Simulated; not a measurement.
**RbBr: convergence and level of theory in optics**

How far do the settings move the optical read-outs of RbBr? The cell comes from an older database entry, whose edges can differ from later determinations, mostly by under a per cent.

Main program and level: unnamed code; DFT, PBE, plane-wave PAW, default files, scalar-relativistic, independent-particle optical response without local fields.

Most raw output is cut from this account.

The database entry behind the starting cell differs from later determinations by our own check (about 0.5 % short), so it need not match the best structure at ambient conditions.

### Step 1. Set-up

It takes space group Fm-3m (No. 225, cubic). The conventional cell has a = 6.854 Å, b = 6.854 Å, c = 6.854 Å, α = 90.00°, β = 90.00°, γ = 90.00°. Nearest to Rb lie 6 Br at 3.43 Å. Br has 6 Rb at 3.43 Å nearest. Farther neighbours and most contacts between anions are not listed.

### Step 2. Spectrum

With the density converged, the vertical transitions are summed over the zone.

Contents of input.yaml:

```yaml
crystal:
  lattice:
    - [0.0, 3.427, 3.427]
    - [3.427, 0.0, 3.427]
    - [3.427, 3.427, 0.0]
  atoms:
    - { symbol: Rb, position: [0.0, 0.0, 0.0] }
    - { symbol: Br, position: [0.5, 0.5, 0.5] }
kpoints:
  mp_grid: { grid: [6, 6, 6] }
scf:
  occupations: { method: fixed }
hamiltonian:
  xc: pbe
  pseudopotentials: { kind: paw }
output:
  optics:
    e_range: [0, 22]
    de: 0.05
    sigma: 0.15
    nscf_kmesh: { grid: [10, 10, 10] }
    bands: { spectra_wanted_up_to: 22 }
```

On the command line:

```
> dft run input.yaml --threads 4 --pin off --max-ram 8192MiB --backend cpu --events-out ev --progress --plain --runs-dir out
```

The job ended after 8.5 s (4 threads of AMD EPYC 7R43, shared host; peak memory 0.74 GiB; 31 s of CPU time).

This step gave:

```
electronic dielectric constant ε∞, mean over x, y and z (by symmetry where fewer were run) : 2.819
absorption onset, first axis (α over 10⁴ cm⁻¹, or the direct gap if that lies higher)      : 4.365 eV
main peak of Im epsilon, first axis                                                        : 7.177 eV
least direct gap on the mesh                                                               : 4.365 eV
bands summed                                                                               : 48
spectra valid up to                                                                        : 31.64 eV
program's estimate of the k-sum error in Im epsilon                                        : 0.18 %
electrons in the f-sum                                                                     : 15.08
```

The Im ε, any direction has structure finer than the step of the table below, so its rows give means over 0.5 eV, whole bins alone (the curve runs from 0 to 22 eV). Peaks (eV: height): 7.20: 4.80, 9.20: 4.74, 14.45: 2.58, 17.60: 2.67, 19.55: 2.26.

The Im ε, any direction by photon energy; means over each step:

```csv
photon energy (eV),"Im ε, any direction"
3.5,0
4.0,0.00249
4.5,0.259
5.0,0.613
5.5,0.865
6.0,1.79
6.5,2.78
7.0,4.09
7.5,3.04
8.0,1.74
8.5,2.26
9.0,4.23
9.5,3.90
10.0,2.57
10.5,1.38
11.0,0.803
11.5,0.890
12.0,0.885
12.5,0.957
13.0,0.604
13.5,0.435
14.0,1.38
14.5,2.42
15.0,1.91
15.5,1.83
16.0,1.25
16.5,0.759
17.0,1.52
17.5,2.45
18.0,2.08
18.5,1.28
19.0,1.03
19.5,1.82
20.0,0.949
20.5,0.794
21.0,0.749
21.5,0.348
```

### Step 3. Sum at the mesh points, 9×9×9

How good is the plain sum over mesh points?

input.yaml: that of step 2 with these lines changed.

```diff
@@ -20,3 +20,4 @@
     sigma: 0.15
-    nscf_kmesh: { grid: [10, 10, 10] }
+    nscf_kmesh: { grid: [9, 9, 9] }
+    kdotp_interpolation: "off"
     bands: { spectra_wanted_up_to: 22 }
```

Wall time 3.7 s (4 threads); peak memory 0.46 GiB; 13 s of CPU time.

This step gave:

* spectra valid up to: 31.87 eV

The sum runs over mesh points 0.18 Å⁻¹ apart with no interpolation, so peaks are partly noise of the mesh and static values carry its error.

The Im ε has structure finer than the step of the table below, so its rows give means over 0.5 eV, whole bins alone (the curve runs from 0 to 22 eV). Peaks (eV: height): base run 7.20: 4.80, 9.20: 4.74, 14.45: 2.58, 17.60: 2.67, 19.55: 2.26; sum at the mesh points, 9×9×9 6.80: 4.00, 7.20: 5.34, 7.60: 3.35, 8.90: 4.85, 9.25: 4.83, 9.70: 4.02, 14.45: 2.56.

The runs together. Im ε against photon energy; means over each step:

| photon energy (eV) | base run | sum at the mesh points, 9×9×9 |
| --- | --- | --- |
| 3.5 | 0 | 0 |
| 4.0 | 0.00249 | 0.00714 |
| 4.5 | 0.259 | 0.277 |
| 5.0 | 0.613 | 0.519 |
| 5.5 | 0.865 | 0.919 |
| 6.0 | 1.79 | 1.91 |
| 6.5 | 2.78 | 2.64 |
| 7.0 | 4.09 | 4.20 |
| 7.5 | 3.04 | 3.09 |
| 8.0 | 1.74 | 1.63 |
| 8.5 | 2.26 | 2.12 |
| 9.0 | 4.23 | 4.38 |
| 9.5 | 3.90 | 3.89 |
| 10.0 | 2.57 | 2.58 |
| 10.5 | 1.38 | 1.29 |
| 11.0 | 0.803 | 0.878 |
| 11.5 | 0.890 | 0.897 |
| 12.0 | 0.885 | 0.822 |
| 12.5 | 0.957 | 1.03 |
| 13.0 | 0.604 | 0.561 |
| 13.5 | 0.435 | 0.473 |
| 14.0 | 1.38 | 1.34 |
| 14.5 | 2.42 | 2.48 |
| 15.0 | 1.91 | 1.80 |
| 15.5 | 1.83 | 1.87 |
| 16.0 | 1.25 | 1.23 |
| 16.5 | 0.759 | 0.799 |
| 17.0 | 1.52 | 1.55 |
| 17.5 | 2.45 | 2.36 |
| 18.0 | 2.08 | 2.15 |
| 18.5 | 1.28 | 1.27 |
| 19.0 | 1.03 | 1.05 |
| 19.5 | 1.82 | 1.81 |
| 20.0 | 0.949 | 0.940 |
| 20.5 | 0.794 | 0.814 |
| 21.0 | 0.749 | 0.716 |
| 21.5 | 0.348 | 0.379 |

ε∞ stays at 2.82 and the least direct gap stays at 4.36 eV, in 43 % of the base run's time.

### Step 4. Norm-conserving files

Norm-conserving potentials need a higher cutoff and treat the core region otherwise than PAW, so they check the potentials.

This step: DFT, PBE, plane waves, norm-conserving files, scalar-relativistic, independent-particle optical response without local fields.

input.yaml, the sections that differ from step 3:

```yaml
hamiltonian:
  xc: pbe
  pseudopotentials: { kind: nc }
output:
  optics:
    e_range: [0, 22]
    de: 0.05
    sigma: 0.15
    nscf_kmesh: { grid: [10, 10, 10] }
    bands: { spectra_wanted_up_to: 22 }
# crystal, kpoints, scf: as in step 3
```

Wall time 8.9 s (4 threads); peak memory 0.77 GiB.

Read-outs, printed or worked out from the files:

| Property | Result |
| --- | --- |
| electronic dielectric constant ε∞, mean over x, y and z (by symmetry where fewer were run) | 2.831 |
| absorption onset, first axis (α over 10⁴ cm⁻¹, or the direct gap if that lies higher) | 4.364 eV |
| least direct gap on the mesh | 4.364 eV |
| bands summed | 47 |
| spectra valid up to | 31.50 eV |
| program's estimate of the k-sum error in Im epsilon | 0.19 % |
| electrons in the f-sum | 15.29 |

The Im ε has structure finer than the step of the table below, so its rows give means over 0.5 eV, whole bins alone (the curve runs from 0 to 22 eV). Peaks (eV: height): base run 7.20: 4.80, 9.20: 4.74, 14.45: 2.58, 17.60: 2.67, 19.55: 2.26; norm-conserving files 7.20: 4.81, 9.20: 4.76, 14.45: 2.61, 17.60: 2.71, 19.55: 2.30.

The runs together. Im ε against photon energy; means over each step:

```
photon energy (eV)  base run  norm-conserving files
               3.5         0                      0
               4.0   0.00249                0.00250
               4.5     0.259                  0.258
               5.0     0.613                  0.612
               5.5     0.865                  0.863
               6.0      1.79                   1.79
               6.5      2.78                   2.78
               7.0      4.09                   4.09
               7.5      3.04                   3.04
               8.0      1.74                   1.75
               8.5      2.26                   2.27
               9.0      4.23                   4.25
               9.5      3.90                   3.92
              10.0      2.57                   2.59
              10.5      1.38                   1.39
              11.0     0.803                  0.811
              11.5     0.890                  0.899
              12.0     0.885                  0.896
              12.5     0.957                  0.970
              13.0     0.604                  0.612
              13.5     0.435                  0.440
              14.0      1.38                   1.40
              14.5      2.42                   2.44
              15.0      1.91                   1.93
              15.5      1.83                   1.85
              16.0      1.25                   1.26
              16.5     0.759                  0.768
              17.0      1.52                   1.53
              17.5      2.45                   2.48
              18.0      2.08                   2.11
              18.5      1.28                   1.31
              19.0      1.03                   1.05
              19.5      1.82                   1.85
              20.0     0.949                  0.970
              20.5     0.794                  0.809
              21.0     0.749                  0.768
              21.5     0.348                  0.358
```

ε∞ goes from 2.82 to 2.83, the least direct gap stays at 4.36 eV, the onset stays at 4.36 eV and the main peak stays at 7.18 eV, at about the same cost.

### Step 5. All-electron LAPW

The same functional with all electrons and no frozen core.

This step: DFT, PBE, all-electron LAPW, scalar-relativistic, independent-particle optical response without local fields.

input.yaml: that of step 4 with these lines changed.

```diff
@@ -14,3 +14,3 @@
   xc: pbe
-  pseudopotentials: { kind: nc }
+  pseudopotentials: { kind: all_electron, lapw: {} }
 output:
```

Run time: 12 s. Hardware: 4 threads; peak memory 0.41 GiB; 46 s of CPU time.

Read-outs, printed or worked out from the files:

| Item | Value |
| --- | --- |
| electronic dielectric constant ε∞, mean over x, y and z (by symmetry where fewer were run) | 2.817 |
| least direct gap on the mesh | 4.365 eV |
| bands summed | 71 |
| spectra valid up to | 34.75 eV |
| electrons in the f-sum | 16.47 |

The sum runs over mesh points 0.16 Å⁻¹ apart with no interpolation, so peaks are partly noise of the mesh and static values carry its error.

The Im ε has structure finer than the step of the table below, so its rows give means over 0.5 eV, whole bins alone (the curve runs from 0 to 22 eV). Peaks (eV: height): base run 7.20: 4.80, 9.20: 4.74, 14.45: 2.58, 17.60: 2.67, 19.55: 2.26; all-electron LAPW 6.55: 3.75, 7.05: 4.85, 9.20: 4.66, 14.40: 2.58, 17.60: 2.82, 19.55: 2.38.

The runs together. Im ε against photon energy; means over each step:

```csv
photon energy (eV),base run,all-electron LAPW
3.5,0,0
4.0,0.00249,0.00519
4.5,0.259,0.293
5.0,0.613,0.603
5.5,0.865,0.782
6.0,1.79,1.83
6.5,2.78,2.87
7.0,4.09,4.00
7.5,3.04,3.03
8.0,1.74,1.79
8.5,2.26,2.21
9.0,4.23,4.19
9.5,3.90,3.95
10.0,2.57,2.59
10.5,1.38,1.35
11.0,0.803,0.797
11.5,0.890,0.870
12.0,0.885,0.924
12.5,0.957,0.947
13.0,0.604,0.611
13.5,0.435,0.410
14.0,1.38,1.38
14.5,2.42,2.40
15.0,1.91,1.93
15.5,1.83,1.83
16.0,1.25,1.23
16.5,0.759,0.743
17.0,1.52,1.54
17.5,2.45,2.48
18.0,2.08,2.03
18.5,1.28,1.31
19.0,1.03,1.01
19.5,1.82,1.85
20.0,0.949,0.931
20.5,0.794,0.779
21.0,0.749,0.765
21.5,0.348,0.354
```

ε∞ stays at 2.82 and the least direct gap hardly moves (4.365 to 4.365 eV), at 1.4 times the base run's time. This run lacks the estimate for the higher bands; the summed bands alone gave 2.81 in the other. Part of this change is the error of a sum at mesh points without interpolation, not the method.

### Step 6. Cost and result

Times are for 4 threads of AMD EPYC 7R43, shared host. Results by setting:

```
no.                                              run  electronic dielectric constant ε∞, mean over x, y and z (by symmetry where fewer were run)  least direct gap on the mesh (eV)   time  memory (GiB)
  1                                         spectrum                                                                                       2.819                              4.365  8.5 s          0.74
  2  sum at the mesh points, 9×9×9 (k not converged)                                                                                       2.819                              4.365  3.7 s          0.46
  3                            norm-conserving files                                                                                       2.831                              4.364  8.9 s          0.77
  4              all-electron LAPW (k not converged)                                                                                       2.817                              4.365   12 s          0.41
```

### Step 7. Outcome

```yaml
electronic_dielectric_constant_eps_infinity_mean_over_x_y_and_z_by_symmetry_where_fewer_were_run_independent_particles: 2.82
absorption_onset_first_axis_alpha_over_1e4_cm_minus1_or_the_direct_gap_if_that_lies_higher: 4.36 eV
main_peak_of_im_epsilon_first_axis: 7.18 eV
```

**Reading.** ε∞ changes by under 1 % in “norm-conserving files”, “all-electron LAPW” and “sum at the mesh points, 9×9×9”. Absorption passes 10⁴ cm⁻¹ from the direct gap on, 4.36 eV, in the ultraviolet, so the visible is passed. Excitons and phonon-assisted transitions are missing, and so are local fields; PBE gaps are as a rule too small, which pulls the onset down and ε∞ up. In the base run ε includes the program's bounded estimate of what the bands above those summed add.

[Logs are printed without paths, hosts, clocks, repeated set-up lines and the standing remarks that a program may print on its own settings, such as how far it seeks lower states.]

[Hosts, paths, dates, database ids (printed as entryN), source tags and the programs' standing remarks are cut or masked in the printed files.]
